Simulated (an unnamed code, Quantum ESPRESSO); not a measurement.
# BP (P6_3mc): modes at Γ and the response to a field

Aim: the zone-centre modes of BP (P6_3mc).

Method: DFT LDA, scalar-relativistic, plane waves, JTH PAW pseudopotentials, in Quantum ESPRESSO 7.5.

### Step 1. The structure

The structure is hexagonal, space group P6_3mc (No. 186). Conventional cell: a = 3.188 Å, b = 3.188 Å, c = 5.290 Å, α = 90.00°, β = 90.00°, γ = 120.00°. B has 4 P at 1.96 to 1.98 Å nearest. Nearest to P lie 4 B at 1.96 to 1.98 Å. Farther neighbours are not listed.

### Step 2. A first look

Before anything dear is run, a loose run with smearing shows whether this is a metal and how far the cell is from rest.

File probe.in:

```
 &control
    calculation='scf',
    prefix='x',
    outdir='./tmp',
    pseudo_dir='./pseudo',
    tprnfor=.true.,
    tstress=.true.,
    verbosity='high',
 /
 &system
    ibrav=0,
    nat=4,
    ntyp=2,
    ecutwfc=40.0,
    ecutrho=200.0,
    occupations='smearing',
    smearing='gaussian',
    degauss=0.01,
 /
 &electrons
    conv_thr=1.0d-07,
    mixing_beta=0.7,
    electron_maxstep=100,
 /
ATOMIC_SPECIES
 B      10.8100  B.upf
 P      30.9738  P.upf
CELL_PARAMETERS angstrom
     3.188315640    0.000000000    0.000000000
    -1.594157820    2.761162340    0.000000000
     0.000000000    0.000000000    5.290073530
ATOMIC_POSITIONS crystal
 B      0.666666670   0.333333330   0.500407340
 B      0.333333330   0.666666670   0.000407340
 P      0.666666670   0.333333330   0.874592660
 P      0.333333330   0.666666670   0.374592660
K_POINTS automatic
 6 6 4 0 0 0
```

Launch:

```bash
$ OMP_NUM_THREADS=1 mpirun -n 4 pw.x -nk 4 -in probe.in > probe.out
```

The program printed:

```text
[banners, grids, parts of the stress and lines that vanish by symmetry left out]
Program PWSCF v.7.5
     file B.upf: wavefunction(s)  2S 0S 2P 0P renormalized
     file P.upf: wavefunction(s)  0S 0P renormalized
[...]
kinetic-energy cutoff     =      40.0000  Ry
     charge density cutoff     =     200.0000  Ry
     scf convergence threshold =      1.0E-07
[...]
Exchange-correlation= SLA PW NOGX NOGC
                           (   1   4   0   0   0   0   0)
[...]
12 Sym. Ops. (no inversion) found ( 6 have fractional translation)
[...]
(     0          1          0      )
                  (     0          0          1      )
[...]
(  0.0000000  1.0000000  0.0000000 )
                  (  0.0000000  0.0000000  1.0000000 )
[...]
(     0         -1          0      )       (  0.0000000 )
[...]
(     0          0          1      )
[...]
( -0.8660254 -0.5000000  0.0000000 )
                  (  0.0000000  0.0000000  1.0000000 )
[...]
number of k points=    21  Gaussian smearing, width (Ry)=  0.0100
[...]
End of self-consistent calculation
[...]
the Fermi energy is     9.8432 ev
!    total energy              =    -128.60041569 Ry
[...]
convergence has been achieved in   6 iterations
[...]
atom    1 type  1   force =     0.00000000    0.00000000   -0.00071877
     atom    2 type  1   force =     0.00000000    0.00000000   -0.00071877
     atom    3 type  2   force =     0.00000000   -0.00000000    0.00071877
     atom    4 type  2   force =     0.00000000    0.00000000    0.00071877
[...]
Total force =     0.001438     Total SCF correction =     0.000008
[...]
total   stress  (Ry/bohr**3)                   (kbar)     P=      -48.46
[...]
XML data file, charge density, pseudopotentials, collected wavefunctions

   JOB DONE.
```

Elapsed: 2 s, on 4 MPI ranks of Arm Neoverse V2, shared host.

Read from the output:

```yaml
volume_per_atom: 11.64 Å³
pressure: -4.846 GPa
gap_on_the_k_mesh: 0.9108 eV
```

A gap of 0.91 eV opens on this mesh, so the crystal is taken as an insulator; the start stands at -4.8 GPa.

### Step 3. Relaxation

The harmonic expansion starts where the forces on the atoms vanish, and stress shifts the frequencies, so cell and atoms are relaxed with tight thresholds.

File relax.in:

```
 &control
    calculation='vc-relax',
    prefix='x',
    outdir='./tmp',
    pseudo_dir='./pseudo',
    tprnfor=.true.,
    tstress=.true.,
    forc_conv_thr=2.0d-05,
    etot_conv_thr=1.0d-07,
    nstep=40,
 /
 &system
    ibrav=0,
    nat=4,
    ntyp=2,
    ecutwfc=40.0,
    ecutrho=200.0,
    occupations='fixed',
    nbnd=10,
 /
 &electrons
    conv_thr=1.0d-11,
    mixing_beta=0.7,
    electron_maxstep=100,
 /
 &ions
 /
 &cell
    press_conv_thr=0.1,
 /
ATOMIC_SPECIES
 B      10.8100  B.upf
 P      30.9738  P.upf
CELL_PARAMETERS angstrom
     3.188315640    0.000000000    0.000000000
    -1.594157820    2.761162340    0.000000000
     0.000000000    0.000000000    5.290073530
ATOMIC_POSITIONS crystal
 B      0.666666670   0.333333330   0.500407340
 B      0.333333330   0.666666670   0.000407340
 P      0.666666670   0.333333330   0.874592660
 P      0.333333330   0.666666670   0.374592660
K_POINTS automatic
 9 9 4 0 0 0
```

Launch:

```bash
$ OMP_NUM_THREADS=1 mpirun -n 4 pw.x -nk 4 -in relax.in > relax.out
```

The program printed:

```text
[banners, grids, parts of the stress and lines that vanish by symmetry left out]
[banner, memory and clock lines left out]
Program PWSCF v.7.5

[...]
kinetic-energy cutoff     =      40.0000  Ry
     charge density cutoff     =     200.0000  Ry
     scf convergence threshold =      1.0E-11
[...]
energy convergence thresh.=      1.0E-07
     force convergence thresh. =      2.0E-05
     press convergence thresh. =      1.0E-01
     Exchange-correlation= SLA PW NOGX NOGC
                           (   1   4   0   0   0   0   0)
[...]
12 Sym. Ops. (no inversion) found ( 6 have fractional translation)
[...]
number of k points=    36
[...]
End of self-consistent calculation
[...]
highest occupied, lowest unoccupied level (ev):     9.3842   10.2978
!    total energy              =    -128.60191560 Ry
[...]
convergence has been achieved in  10 iterations
[...]
atom    1 type  1   force =     0.00000000    0.00000000   -0.00025592
     atom    2 type  1   force =     0.00000000    0.00000000   -0.00025592
     atom    3 type  2   force =     0.00000000    0.00000000    0.00025592
     atom    4 type  2   force =     0.00000000   -0.00000000    0.00025592
     Total force =     0.000512     Total SCF correction =     0.000000
[...]
total   stress  (Ry/bohr**3)                   (kbar)     P=      -49.26
[...]
number of bfgs steps    =   0
[...]
CELL_PARAMETERS (angstrom)
[...]
ATOMIC_POSITIONS (crystal)
B                0.6666666700        0.3333333300        0.5003817396
B                0.3333333300        0.6666666700        0.0003817396
P                0.6666666700        0.3333333300        0.8746182604
P                0.3333333300        0.6666666700        0.3746182604
[...]
New effective cutoffs (rho, wfc):  202.61   40.68
[...]
End of self-consistent calculation
[...]
highest occupied, lowest unoccupied level (ev):     9.7412   10.5507
!    total energy              =    -128.60344325 Ry
[...]
convergence has been achieved in   8 iterations
[...]
atom    1 type  1   force =     0.00000000    0.00000000    0.00045007
     atom    2 type  1   force =     0.00000000   -0.00000000    0.00045007
     atom    3 type  2   force =    -0.00000000   -0.00000000   -0.00045007
     atom    4 type  2   force =    -0.00000000   -0.00000000   -0.00045007
     Total force =     0.000900     Total SCF correction =     0.000000
[...]
total   stress  (Ry/bohr**3)                   (kbar)     P=       -7.31
[...]
number of bfgs steps    =   1
[...]
CELL_PARAMETERS (angstrom)
[...]
ATOMIC_POSITIONS (crystal)
[...]
New effective cutoffs (rho, wfc):  203.20   40.80
[...]
End of self-consistent calculation
[...]
highest occupied, lowest unoccupied level (ev):     9.8061   10.5916
!    total energy              =    -128.60347561 Ry
[...]
convergence has been achieved in   8 iterations
[...]
atom    1 type  1   force =    -0.00000000   -0.00000000    0.00015255
     atom    2 type  1   force =     0.00000000    0.00000000    0.00015255
     atom    3 type  2   force =    -0.00000000   -0.00000000   -0.00015255
     atom    4 type  2   force =     0.00000000    0.00000000   -0.00015255
     Total force =     0.000305     Total SCF correction =     0.000000
[...]
total   stress  (Ry/bohr**3)                   (kbar)     P=        0.30
[...]
number of bfgs steps    =   2
[...]
CELL_PARAMETERS (angstrom)
[...]
ATOMIC_POSITIONS (crystal)
[...]
New effective cutoffs (rho, wfc):  203.18   40.79
[...]
End of self-consistent calculation
[...]
highest occupied, lowest unoccupied level (ev):     9.8045   10.5891
!    total energy              =    -128.60347579 Ry
[...]
convergence has been achieved in   5 iterations
[...]
atom    1 type  1   force =    -0.00000000   -0.00000000    0.00006960
     atom    2 type  1   force =     0.00000000    0.00000000    0.00006960
     atom    3 type  2   force =    -0.00000000   -0.00000000   -0.00006960
     atom    4 type  2   force =     0.00000000    0.00000000   -0.00006960
     Total force =     0.000139     Total SCF correction =     0.000000
[...]
total   stress  (Ry/bohr**3)                   (kbar)     P=        0.02
[...]
number of bfgs steps    =   3
[...]
CELL_PARAMETERS (angstrom)
[...]
ATOMIC_POSITIONS (crystal)
[...]
New effective cutoffs (rho, wfc):  203.17   40.79
[...]
End of self-consistent calculation
[...]
highest occupied, lowest unoccupied level (ev):     9.8048   10.5883
!    total energy              =    -128.60347582 Ry
[...]
convergence has been achieved in   5 iterations
[...]
atom    1 type  1   force =     0.00000000    0.00000000    0.00000619
     atom    2 type  1   force =     0.00000000    0.00000000    0.00000619
     atom    3 type  2   force =    -0.00000000   -0.00000000   -0.00000619
     atom    4 type  2   force =     0.00000000   -0.00000000   -0.00000619
     Total force =     0.000012     Total SCF correction =     0.000000
[...]
total   stress  (Ry/bohr**3)                   (kbar)     P=       -0.02
[...]
bfgs converged in   5 scf cycles and   4 bfgs steps
[...]
End of BFGS Geometry Optimization
     Final enthalpy           =    -128.6034758221 Ry
     File ./tmp/x.bfgs deleted, as requested
[...]
CELL_PARAMETERS (angstrom)
[...]
ATOMIC_POSITIONS (crystal)
[...]
P                0.6666666700        0.3333333300        0.8745405849
P                0.3333333300        0.6666666700        0.3745405849
[...]
Final scf calculation at the relaxed structure.
[...]
kinetic-energy cutoff     =      40.0000  Ry
     charge density cutoff     =     200.0000  Ry
     scf convergence threshold =      1.8E-13
[...]
press convergence thresh. =      1.0E-01
     Exchange-correlation= SLA PW NOGX NOGC
                           (   1   4   0   0   0   0   0)
[...]
12 Sym. Ops. (no inversion) found ( 6 have fractional translation)
[...]
number of k points=    36
[...]
c_bands:  1 eigenvalues not converged
[...]
c_bands:  1 eigenvalues not converged
[...]
End of self-consistent calculation
[...]
highest occupied, lowest unoccupied level (ev):     9.8050   10.5888
!    total energy              =    -128.60332048 Ry
[...]
convergence has been achieved in  11 iterations
[...]
atom    1 type  1   force =     0.00000000    0.00000000    0.00000907
     atom    2 type  1   force =     0.00000000   -0.00000000    0.00000907
     atom    3 type  2   force =    -0.00000000   -0.00000000   -0.00000907
     atom    4 type  2   force =     0.00000000   -0.00000000   -0.00000907
     Total force =     0.000018     Total SCF correction =     0.000000
[...]
total   stress  (Ry/bohr**3)                   (kbar)     P=       -0.15
[...]
XML data file, charge density, pseudopotentials, collected wavefunctions
```

It took 11 s on 4 MPI ranks.

Relaxation path:

```
step  energy less that of the first step (eV)  largest force (eV/Å)  pressure (GPa)  volume (Å³)
   1                                   0.0000                0.0066           -4.93        46.57
   2                                  -0.0208                0.0116           -0.73        45.41
   3                                  -0.0212                0.0039            0.03        45.21
   4                                  -0.0212                0.0018            0.00        45.22
   5                                  -0.0212                0.0002            0.00        45.22
   6                                  -0.0191                0.0002           -0.01        45.22
```

| conventional cell, symmetrised | before | after | change |
| --- | --- | --- | --- |
| a (Å) | 3.188 | 3.157 | -1.0 % |
| b (Å) | 3.188 | 3.157 | -1.0 % |
| c (Å) | 5.290 | 5.239 | -1.0 % |
| volume (Å³/atom) | 11.64 | 11.31 | -2.9 % |

The last row of the table of steps is pw.x's closing run on a basis chosen anew for the final cell, so its energy can jump.

Read from the output:

```yaml
volume_per_atom: 11.31 Å³
pressure: -0.01467 GPa
gap_on_the_k_mesh: 0.7838 eV
```

The volume changes by -2.9 % from the cell with which this run began.

### Step 4. Ground state

The response is built on this ground state, so it is converged far tighter than an energy would need. With a gap, occupations are fixed, which also allows the response to an electric field.

File scf.in:

```
 &control
    calculation='scf',
    prefix='x',
    outdir='./tmp',
    pseudo_dir='./pseudo',
    tprnfor=.true.,
    tstress=.true.,
 /
 &system
    ibrav=0,
    nat=4,
    ntyp=2,
    ecutwfc=40.0,
    ecutrho=200.0,
    occupations='fixed',
    nbnd=10,
 /
 &electrons
    conv_thr=1.0d-12,
    mixing_beta=0.7,
    electron_maxstep=100,
 /
ATOMIC_SPECIES
 B      10.8100  B.upf
 P      30.9738  P.upf
CELL_PARAMETERS angstrom
     3.157216302    0.000000000    0.000000000
    -1.578608151    2.734229523    0.000000000
     0.000000000    0.000000000    5.238578734
ATOMIC_POSITIONS crystal
 B      0.666666667   0.333333333   0.500459415
 B      0.333333333   0.666666667   0.000459415
 P      0.666666667   0.333333333   0.874540585
 P      0.333333333   0.666666667   0.374540585
K_POINTS automatic
 9 9 4 0 0 0
```

Launch:

```bash
$ OMP_NUM_THREADS=1 mpirun -n 4 pw.x -nk 4 -in scf.in > scf.out
```

The program printed:

```text
[banners, grids, parts of the stress and lines that vanish by symmetry left out]
[banner, memory and clock lines left out]
Program PWSCF v.7.5

[...]
kinetic-energy cutoff     =      40.0000  Ry
     charge density cutoff     =     200.0000  Ry
     scf convergence threshold =      1.0E-12
[...]
Exchange-correlation= SLA PW NOGX NOGC
                           (   1   4   0   0   0   0   0)
[...]
12 Sym. Ops. (no inversion) found ( 6 have fractional translation)
[...]
number of k points=    36
[...]
End of self-consistent calculation
[...]
highest occupied, lowest unoccupied level (ev):     9.8050   10.5888
!    total energy              =    -128.60332048 Ry
[...]
convergence has been achieved in  11 iterations
[...]
atom    1 type  1   force =     0.00000000   -0.00000000    0.00000908
     atom    2 type  1   force =     0.00000000    0.00000000    0.00000908
     atom    3 type  2   force =     0.00000000    0.00000000   -0.00000908
     atom    4 type  2   force =    -0.00000000   -0.00000000   -0.00000908
     Total force =     0.000018     Total SCF correction =     0.000000
[...]
total   stress  (Ry/bohr**3)                   (kbar)     P=       -0.15
[...]
XML data file, charge density, pseudopotentials, collected wavefunctions
```

It took 3 s on 4 MPI ranks; 11 s of CPU time.

The cell stands at -0.015 GPa, close enough for phonons.

(Part 1 of 4 ends here.)

[Host names and launcher messages were left out of these logs when they were recorded.]

[Logs are printed without paths, hosts, clocks, repeated set-up lines and the standing remarks that a program may print on its own settings, such as how far it seeks lower states.]

[Hosts, paths, dates, database ids (printed as entryN), source tags and the programs' standing remarks are cut or masked in the printed files.]
